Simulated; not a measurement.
Computed results, one entry a study.

A ladder of settings on Pnnm (COD entry) AlH3, size series (288 atoms). The cell holds 288 atoms: 72 Al and 216 H. Cell: a = 16.142 Å, b = 14.711 Å, c = 11.550 Å, α = 90.0°, β = 90.0°, γ = 90.0°. It derives from AlH3 (Pnnm, COD entry), repeated 3×2×2. Pnnm (COD entry) AlH3 (cell 5.381, 7.356, 5.775, 90, 90, 90), 3 x 2 x 2 conventional cells; ideal positions. The calculation used Kohn-Sham DFT, PBE, PAW (set soft_2), plane waves (and 2 further levels or steps), with cutoff 420 eV, 1×1×1 k-mesh, fixed occupations, threads 4, repeats 1×1×1 in one of its runs. The free energy per atom is -146.2389 eV/atom and the density is 1.308 g/cm³. The pressure is 0.2402 GPa and the r.m.s. force component is 0.3648 eV/Å. The spacing of highest filled and lowest empty level is 3.339 eV. The wall time of the 5 DFT runs is 4.6 min. It took 7 runs, 5.1 min in all on 4 threads of Arm Neoverse V2, shared host (the runs of this entry). No finished run tests a higher cutoff or a denser k-mesh on its own, so convergence there is open. Of the numerical variants, support functions low (0.18 %) and cutoff 350 eV (0.31 %) stay within 1 % of the reference. The change to functional RPBE moves the forces by 8.3 meV/Å r.m.s. (2.3 %). One k-point samples the zone, so gaps and level spacings can miss the band edges. The program's warnings: structure snapped to symmetry. At 288 atoms the run with support functions low takes roughly 2.1 times the time of plane waves (whose run also made extra analyses, so the like-for-like ratio is larger), in 9 SCF cycles against 7.

[Hosts, paths, dates, database ids (printed as entryN), source tags and the programs' standing remarks are cut or masked in the printed files.]
